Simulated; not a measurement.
# The PbSe/SnTe superlattice along [001]: levels across the interface

Aim: core levels and layer-resolved states across the PbSe/SnTe superlattice along [001]. Spin–orbit coupling is left out of the bands throughout.

Calculated with an electronic-structure code; DFT, LDA, plane-wave PAW, default files, scalar-relativistic.

Most raw output is cut from this account.

## Step 1: The starting structure

The cell holds 16 atoms: 4 Pb, 4 Se, 4 Sn and 4 Te. Its edges and angles: a = 4.456 Å, b = 4.456 Å, c = 24.525 Å, α = 90.0°, β = 90.0°, γ = 90.0°. It derives from PbSe and SnTe. How the cell was made: superlattice; lower half PbSe; upper half SnTe; 4 atomic planes a side; in-plane lattice 6.3017 Å as the cubic edge. The structure's axis is c.

## Step 2: Bands by layer

The main run: states along the in-plane path, weighed by the side they lie on, with the projected DOS and the planar potential.

Contents of input.yaml:

```yaml
crystal:
  lattice:
    - [4.455974803, 0.0, 0.0]
    - [0.0, 4.455974803, 0.0]
    - [0.0, 0.0, 24.5254390999]
  atoms:
    - { symbol: Pb, position: [0.0, 0.0, -0.0001136295] }
    - { symbol: Se, position: [0.5, 0.5, -0.0045248012] }
    - { symbol: Pb, position: [0.5, 0.5, 0.1203453771] }
    - { symbol: Se, position: [0.0, 0.0, 0.1218479798] }
    - { symbol: Pb, position: [0.0, 0.0, 0.242645634] }
    - { symbol: Se, position: [0.5, 0.5, 0.2416267782] }
    - { symbol: Pb, position: [0.5, 0.5, 0.36320642] }
    - { symbol: Se, position: [0.0, 0.0, 0.3680699735] }
    - { symbol: Sn, position: [0.0, 0.0, 0.4856773582] }
    - { symbol: Te, position: [0.5, 0.5, 0.492167535] }
    - { symbol: Sn, position: [0.5, 0.5, 0.6197686946] }
    - { symbol: Te, position: [0.0, 0.0, 0.6171937534] }
    - { symbol: Sn, position: [0.0, 0.0, 0.7433198737] }
    - { symbol: Te, position: [0.5, 0.5, 0.746338078] }
    - { symbol: Sn, position: [0.5, 0.5, 0.8773263257] }
    - { symbol: Te, position: [0.0, 0.0, 0.8713504877] }
kpoints:
  mp_grid: { grid: [6, 6, 1] }
scf:
  occupations: { method: fermi_dirac, width: 0.02 }
  n_extra_bands: 24
hamiltonian:
  xc: lda
  pseudopotentials: { kind: paw }
output:
  forces: true
  stress: true
  write_potential: true
  volumetric_format: []
  dos:
    projected: true
    de: 0.05
    e_range: [-30, 12]
    nscf_kmesh: { grid: [8, 8, 2] }
    method: { smearing: { sigma: 0.1, scheme: gaussian } }
  eigenstates:
    kpoints:
      - [0.5, 0.5, 0.0]
      - [0.46428571, 0.46428571, 0.0]
      - [0.42857143, 0.42857143, 0.0]
      - [0.39285714, 0.39285714, 0.0]
      - [0.35714286, 0.35714286, 0.0]
      - [0.32142857, 0.32142857, 0.0]
      # [... 26 more points ...]
      - [0.5, 0.4, 0.0]
      - [0.5, 0.45, 0.0]
    e_range: [-8.0, 6.0]
    unfold:
      supercell_matrix: [[1, 0, 0], [0, 1, 0], [0, 0, 1]]
      layers: { axis: 3, edges: [0.06207, 0.18207, 0.55621, 0.67621] }
```

Run with:

```bash
dft run input.yaml --threads 3 --pin off --max-ram 8192MiB --backend cpu --events-out ev --progress --plain --runs-dir out
```

The job ended after 4.7 min (3 threads of Intel Xeon at 2.80GHz (Skylake/Cascade Lake), shared host; peak memory 2.4 GiB).

This step gave:

* free energy: -118775.2995 eV
* energy at zero smearing: -118775.2995 eV
* Fermi energy: 8.862 eV
* symmetry operations: 8
* pressure: -2.459 GPa
* zero of energy: valence-band maximum
* share of occupied states in no projected shell: 0.0027 of the occupied states in the window

A(k,E), total over k along the path and E. Zero: top of the filled bands on the mesh.

Values in eV⁻¹, 12 rows by 16 columns, each cell a mean:
```
 7.8  8.9  7.9  6.6  7.1  9.4 10.7 10.0  5.6  2.5  2.4  2.7  4.8  9.0  9.6  7.8
 2.5  3.5  5.0  3.1  4.1  5.9  4.3  5.6  9.4  6.6  2.9  2.4  6.2  6.9  3.1  2.5
 1.8  1.7  3.6  5.7  5.7  3.3  2.2  2.5  4.7  8.3  7.9  7.2  6.7  2.1  1.5  1.8
 0.6  0.8  1.3  3.3  2.5  0.5  0.4  0.4  0.8  3.9  8.0  8.5  4.1  1.7  0.9  0.6
 1.7  1.6  1.4  2.9  2.8  1.0  0.7  0.8  1.4  3.1  4.8  5.4  2.8  1.6  1.6  1.7
 0.7  1.0  3.0  5.6  5.8  5.3  4.3  5.0  6.1  6.2  8.5  8.2  5.1  1.8  0.9  0.7
 3.8  4.5  5.4  4.9  6.5  8.1  8.3  8.3  8.9  9.4  6.7  6.2  8.0  7.2  4.6  3.8
 6.8  7.4  7.7  5.7  4.6  6.0  7.1  6.5  4.7  3.5  3.2  3.5  6.3  8.1  7.3  6.8
 5.6  6.4  5.0  4.2  3.3  2.5  2.5  2.3  1.9  1.4  1.3  1.6  1.7  4.8  7.2  5.6
 5.0  2.8  1.3  0.7  1.3  2.1  2.4  2.2  1.4  0.5  0.2  0.2  0.3  0.5  2.2  5.1
 2.1  1.3  1.0  1.3  1.7  2.2  2.3  2.3  1.7  0.9  0.3  0.2  0.2  0.4  1.1  2.1
 2.1  2.7  2.8  2.5  2.2  1.6  1.3  1.5  2.2  2.6  2.2  2.0  2.4  3.1  2.9  2.1
```
Columns: k along the path (Å⁻¹) from 0 to 2.41; rows upwards: E (eV) from -7.58 to 4.10.

A(k,E), PbSe middle over k along the path and E. Zero: top of the filled bands on the mesh.

Ten even steps from '0' (0.01 eV⁻¹) to '9' (1.98 eV⁻¹), each cell a mean:
```
44555455554468984321221000012457544
55665433334676469632101233335777555
11124212112331112585322111145352111
00002320134322222247632101443500000
00000243333211111233475445434000000
11111134442000000012425664441111111
00000001210000000000143344421000000
00000000000000000000013433100000000
11000000000000000000011111110000011
00000112222111111112333444311000000
00000134543432222344335665451000000
11113433345456665545677666435311111
33343343335654445666643223655564333
33445753222345455543222222264434433
55455223333333332211111111126654455
33443332211111111100000100001354433
44422211100000000000000000000013444
21100000000000000000000000000000112
00000000000000000000000000000000000
00000000000000000000000000000000000
00000000000000000000000000000000000
00000000001122222110000000000000000
```
Columns: k along the path (Å⁻¹) from 0 to 2.41; rows upwards: E (eV) from -7.58 to 4.10.

A(k,E), SnTe middle over k along the path and E. Zero: top of the filled bands on the mesh.

Ten even steps from '0' (0.03 eV⁻¹) to '9' (1.86 eV⁻¹), each cell a mean:
```
22244424566556764431111000016464322
33455431012554357753101222353775433
33223332112353333654421111334521233
00000322134433333266542001436100000
00000043443211111125555324361000000
11111124542000000001467896720111111
00000001110000000000125676211000000
00000000010000000000124444100000000
11111014443100000012322345521111111
00011242322332223343223432341111000
00000224355343334444467786223000000
11123232124545554446764214733421111
22332332222454444664322222476554322
22335643222235555321112212245444322
55454223334322221111110111114654455
34443223211111111100000000000254443
44422221110011211000000000000014544
33210000001222222200000000000000133
00000000022111111121000000000000000
33211112211123332111200000000000233
34443322233210001332121000001244443
00122333210000000013433344445432100
```
Columns: k along the path (Å⁻¹) from 0 to 2.41; rows upwards: E (eV) from -7.58 to 4.10.

Peaks of A(k,E) at the labelled points: for each region the eleven nearest the zero at most, each over 6 % of that point's highest, less those above the energy where the solved bands run out; weight and spread sum the levels within three half widths or 0.3 eV, so near peaks share levels. Peaks of the spectral function, the first 40 of 87 rows:

```csv
point,weight on,E (eV),A (1/eV),weight near the peak,rms spread of levels (eV)
M,total,-4.9,10.49,6,0.11
M,total,-4.32,8.871,4,0.053
M,total,-3.54,13.3,8,0.169
M,total,-3.18,6.598,8,0.169
M,total,-2.36,8.678,4,0.028
M,total,-0.58,4.456,2,0.001
M,total,1.44,4.474,2,0.003
M,total,2.86,5.185,2,0
M,total,3.6,16.28,8,0.047
M,PbSe middle,-4.88,1.39,0.688,0.09
M,PbSe middle,-4.32,1.118,0.503,0.052
M,PbSe middle,-3.54,1.6,1.087,0.186
M,PbSe middle,-3.18,1.07,1.087,0.186
M,PbSe middle,-2.36,1.08,0.494,0.028
M,PbSe middle,-0.58,0.402,0.177,0.001
M,PbSe middle,1.42,0.529,0.237,0.002
M,PbSe middle,3.6,2.369,1.15,0.042
M,SnTe middle,-5.1,1.162,0.778,0.12
M,SnTe middle,-4.92,1.163,0.778,0.12
M,SnTe middle,-4.32,1.102,0.498,0.053
M,SnTe middle,-3.56,1.599,0.874,0.15
M,SnTe middle,-2.34,1.011,0.465,0.027
M,SnTe middle,-0.58,0.689,0.313,0.001
M,SnTe middle,1.42,0.528,0.235,0.002
M,SnTe middle,2.86,0.988,0.427,0
M,SnTe middle,3.6,1.48,0.695,0.036
Γ,total,-3.92,5.296,2,0.015
Γ,total,-3.22,11.09,6,0.101
Γ,total,-2.7,9.612,4,0.047
Γ,total,-2.1,11.98,8,0.178
Γ,total,-1.76,9.06,9,0.22
Γ,total,-0.92,4.923,2,0.005
Γ,total,2.16,5.716,4,0.165
Γ,total,2.68,4.242,4,0.285
Γ,total,3.02,4.268,3,0.258
Γ,total,3.7,16.54,13,0.207
Γ,total,3.96,13.44,12,0.166
Γ,PbSe middle,-3.92,0.669,0.249,0.012
Γ,PbSe middle,-3.38,1.288,0.802,0.11
Γ,PbSe middle,-3.22,1.272,0.802,0.11
```

The DOS has structure finer than the step of the table below, so its rows give means over 1 eV, whole bins alone (the curve runs from -23.3 to 3.84 eV). Peaks (eV: height): total -21.4: 169, -17.1: 172; Se 4p -3.4: 4.95, -2.9: 5.83, -2.3: 6.95, -1.7: 6.03; Te 5p -2.9: 4.71, -2.3: 4.97, -1.6: 4.82, -0.6: 4.49; Sn 5p 1.1: 5.75, 1.8: 4.55, 3.2: 4.02, 3.7: 3.56; Pb 6p 1.6: 5.22, 2.3: 5.12, 3.2: 4.98, 3.7: 5.09.

The DOS by E, zero at the top of the filled bands on the mesh; means over each step; 7 of 11 lines; values in states/eV/cell:

```
E (eV)  total    Se 4p    Te 5p    Sn 5p    Pb 6p    Pb 6s    Sn 5s
   -22   6.91  0.00116  0.00538   3.9e-4   1.8e-4        0   2.1e-5
   -21   33.1  0.00313   0.0240  0.00196   5.3e-4   2.5e-5   9.4e-5
   -20      0        0        0        0        0        0        0
   -19      0        0        0        0        0        0        0
   -18      0        0        0        0        0        0        0
   -17   40.0   0.0629  0.00718  0.00266   0.0136  0.00146   3.3e-4
   -16      0        0        0        0        0        0        0
   -15      0        0        0        0        0        0        0
   -14  0.213  0.00132   3.9e-4  0.00228   0.0134   0.0415  0.00163
   -13   6.79   0.0286   0.0111   0.0997    0.735    0.329   0.0778
   -12   2.85  0.00408   0.0357    0.245   0.0982   0.0177    0.274
   -11   6.15   0.0118   0.0369    0.783   0.0800   0.0775    0.209
   -10      0        0        0        0        0        0        0
    -9   2.99    0.516   0.0576  0.00699   0.0245     2.24   0.0437
    -8   6.01    0.572    0.452   0.0244   0.0408     3.65    0.863
    -7   5.72    0.162     1.15   0.0794   0.0199    0.238     3.61
    -6   1.07   0.0386    0.169   0.0134  0.00333   0.0257    0.611
    -5   2.14    0.474    0.576    0.459    0.381   0.0189    0.156
    -4   7.84     2.44     2.11     1.51     1.46   0.0843    0.113
    -3   13.4     5.00     3.74     2.06     2.00    0.179    0.185
    -2   14.0     5.84     4.39     1.62     1.19    0.354    0.290
    -1   8.79     2.69     3.36    0.850    0.442    0.490    0.719
     0   2.33    0.238    0.995    0.249    0.274   0.0418    0.390
     1   8.29    0.412    0.395     3.30     3.13   0.0471   0.0666
     2   10.3    0.949    0.996     3.32     4.04   0.0690    0.123
     3   11.8     1.39     1.46     2.87     3.87   0.0472    0.122
```

Simulated valence spectra by photon energy, shown to 13 eV, since a deeper line would dwarf them at some energies; the 100 % can be that line's tail at the edge; this run's widths, added to any smearing of the DOS itself: Gaussian 0.1 eV, Lorentzian 0.05 eV plus 0.08 an eV of depth. Table of intensity by binding energy, zero at the top of the filled bands on the mesh; values in % of the maximum within 13 eV:

| binding energy (eV) | 21.2 eV | 150 eV | 1486.7 eV | 5950 eV | 9251.7 eV |
| --- | --- | --- | --- | --- | --- |
| -1.0 | 1.17 | 2.33 | 3.33 | 2.93 | 2.54 |
| -0.5 | 1.81 | 3.06 | 4.19 | 3.83 | 3.37 |
| 0.0 | 9.76 | 13.1 | 15.3 | 17.9 | 17.2 |
| 0.5 | 40.4 | 46.8 | 54.5 | 61.9 | 58.9 |
| 1.0 | 48.6 | 49.5 | 57.0 | 59.4 | 55.4 |
| 1.5 | 84.1 | 76.0 | 86.9 | 81.2 | 72.3 |
| 2.0 | 89.8 | 79.4 | 90.6 | 83.1 | 73.0 |
| 2.5 | 92.7 | 81.1 | 92.5 | 86.1 | 76.2 |
| 3.0 | 86.6 | 73.9 | 86.3 | 82.0 | 72.8 |
| 3.5 | 67.5 | 57.4 | 68.3 | 66.1 | 59.0 |
| 4.0 | 45.8 | 40.1 | 48.5 | 48.4 | 43.8 |
| 4.5 | 29.0 | 27.0 | 33.3 | 34.0 | 31.0 |
| 5.0 | 13.1 | 16.6 | 19.8 | 21.3 | 20.1 |
| 5.5 | 5.34 | 14.5 | 15.2 | 18.3 | 18.5 |
| 6.0 | 4.68 | 20.8 | 19.6 | 26.1 | 27.4 |
| 6.5 | 6.19 | 33.5 | 29.6 | 42.0 | 45.1 |
| 7.0 | 9.19 | 48.7 | 42.4 | 62.0 | 67.1 |
| 7.5 | 10.4 | 48.6 | 44.1 | 65.8 | 72.0 |
| 8.0 | 10.9 | 41.9 | 42.3 | 67.4 | 76.5 |
| 8.5 | 12.9 | 41.5 | 44.6 | 72.6 | 83.7 |
| 9.0 | 6.84 | 25.9 | 28.5 | 42.0 | 46.8 |
| 9.5 | 2.70 | 18.9 | 20.6 | 26.5 | 27.7 |
| 10.0 | 1.63 | 22.4 | 22.7 | 28.7 | 29.4 |
| 10.5 | 1.61 | 38.3 | 34.6 | 47.0 | 49.5 |
| 11.0 | 2.10 | 68.1 | 56.8 | 82.1 | 88.4 |
| 11.5 | - | 68.5 | 57.4 | 80.3 | 85.0 |
| 12.0 | - | 68.7 | 57.0 | 74.8 | 76.5 |
| 12.5 | - | 94.7 | 74.0 | 95.4 | 95.8 |

Maxima picked by a test of local sharpness, so broad peaks and shoulders can be missing; peaks within 0.45 eV of a curve's cut are left out. Valence peaks, by row, the first 40 of 46 rows:

```
photon energy (eV)  binding energy (eV)  height (% of the maximum within 13 eV)  main shell  its share (%)
              21.2                8.432                                   13.14       Se 4p           52.3
              21.2                7.332                                   10.57       Te 5p          62.22
              21.2                2.832                                   91.05       Se 4p          54.24
              21.2                2.282                                     100       Se 4p          57.26
              21.2                1.682                                   89.78       Se 4p          58.77
              21.2                0.582                                   43.75       Te 5p          57.36
               150                21.38                                   81.22       Sn 4d          82.85
               150                17.03                                   511.7       Pb 5d          98.84
               150                12.68                                     100       Se 4s          73.23
               150                11.23                                   72.19       Te 5s          65.17
               150                8.282                                   43.42       Pb 6s           38.6
               150                7.232                                    52.6       Sn 5s          59.77
               150                2.832                                   77.98       Se 4p          56.58
               150                2.282                                   87.85       Se 4p          58.23
               150                1.632                                   80.34       Se 4p           58.1
               150                0.532                                   49.91       Te 5p           32.7
              1487                21.38                                     551       Sn 4d           96.8
              1487                17.03                                   678.6       Pb 5d          96.56
              1487                12.73                                   78.08       Se 4s          56.04
              1487                11.23                                   59.99       Te 5s          54.68
              1487                8.332                                   45.97       Pb 6s          46.65
              1487                7.282                                   46.31       Sn 5s           45.5
              1487                2.832                                   90.68       Se 4p          43.19
              1487                2.282                                     100       Se 4p          45.41
              1487                1.632                                   91.39       Se 4p          45.34
              1487                0.532                                   58.12       Te 5p          47.45
              5950                21.38                                     165       Sn 4d          89.11
              5950                17.03                                   666.7       Pb 5d          98.66
              5950                12.68                                     100       Se 4s           62.2
              5950                11.18                                   86.42       Te 5s          66.45
              5950                8.332                                   75.25       Pb 6s          64.63
              5950                7.282                                    68.4       Sn 5s          52.37
              5950                2.832                                   85.61       Te 5p          35.39
              5950                2.282                                   92.17       Te 5p           36.7
              5950                1.632                                   84.03       Te 5p          40.24
              5950                0.532                                   65.76       Te 5p          45.54
              9252                21.38                                   92.87       Sn 4d          85.08
              9252                17.03                                   503.9       Pb 5d          98.72
              9252                12.68                                     100       Se 4s          65.15
              9252                11.18                                   92.84       Te 5s          70.93
```

From the top of the filled bands on the mesh. Table of planar mean, electrostatic potential by z:

z (Å), planar mean, electrostatic potential (eV) and a bar from the least value:
```
      0.0      -8.42 
      0.5      -6.09 ######
      1.0       0.89 #########################
      1.5       2.62 #############################
      2.0       0.09 #######################
      2.5      -6.86 ####
      3.0      -8.47 
      3.5      -6.15 ######
      4.0       0.89 #########################
      4.5       2.65 #############################
      5.0      -0.18 ######################
      5.5      -7.03 ####
      6.0      -8.45 
      6.5      -5.92 #######
      7.0       1.07 #########################
      7.5       2.60 #############################
      8.0      -0.13 ######################
      8.5      -6.97 ####
      9.0      -8.40 
      9.5      -5.86 #######
     10.0       1.00 #########################
     10.5       2.62 #############################
     11.0      -0.25 ######################
     11.5      -3.97 ############
     12.0      -1.18 ###################
     12.5      -3.69 #############
     13.0      -0.02 ######################
     13.5       2.92 ##############################
     14.0       1.62 ###########################
     14.5      -3.60 #############
     15.0      -1.59 ##################
     15.5      -3.02 ##############
     16.0      -2.16 #################
     16.5       2.36 #############################
     17.0       2.09 ############################
     17.5      -2.87 ###############
     18.0      -2.50 ################
     18.5      -2.06 #################
     19.0      -3.13 ##############
     19.5       2.05 ############################
     20.0       2.80 ##############################
     20.5      -0.78 ####################
     21.0      -3.51 #############
     21.5      -1.32 ###################
     22.0      -4.04 ############
     22.5       0.49 ########################
     23.0       2.66 #############################
     23.5       0.33 #######################
     24.0      -6.57 #####
```

The intensity has structure finer than the step of the table below, so its rows give means over 2 eV, whole bins alone (the curve runs from -23.3 to 1.44 eV). Peaks (eV: height): Se K-beta valence -2.4: 100.0; Se K-beta valence, E along x -2.3: 106; Se K-beta valence, E along y -2.3: 106; Se K-beta valence, E along z -2.6: 89.7; Se L3-N1 -12.8: 100.0.

Shapes are the site's partial DOS without matrix elements, which overweights lines from ligand s bands. The intensity by emission energy less the core level's binding energy, zero at the top of the filled bands on the mesh; means over each step; values in % of the unpolarised maximum:

```
emission energy less the core level's binding energy (eV)  Se K-beta valence  Se K-beta valence, E along x  Se K-beta valence, E along y  Se K-beta valence, E along z  Se L3-N1
                                                      -22              0.778                         0.756                         0.756                         0.820      1.47
                                                      -20               1.03                          1.00                          1.00                          1.08      2.44
                                                      -18               1.47                          1.44                          1.44                          1.54      5.03
                                                      -16               1.93                          1.88                          1.88                          2.02      11.9
                                                      -14               2.62                          2.54                          2.54                          2.77      52.3
                                                      -12               4.21                          4.03                          4.03                          4.58      69.9
                                                      -10               8.65                          8.11                          8.11                          9.73      17.4
                                                       -8               15.5                          14.2                          14.2                          18.0      11.9
                                                       -6               25.3                          24.2                          24.2                          27.4      5.33
                                                       -4               66.7                          67.3                          67.3                          65.6      3.51
                                                       -2               92.3                          97.4                          97.4                          82.2      3.74
                                                        0               40.9                          41.4                          41.4                          40.0      1.98
```

[end of part 1 of 2]

[Logs are printed without paths, hosts, clocks, repeated set-up lines and the standing remarks that a program may print on its own settings, such as how far it seeks lower states.]

[Hosts, paths, dates, database ids (printed as entryN), source tags and the programs' standing remarks are cut or masked in the printed files.]

[Maps of the electrostatic potential energy from the program leave out the sawtooth potential of an applied field or a dipole correction, so their vacuum need not be flat; work functions include it.]
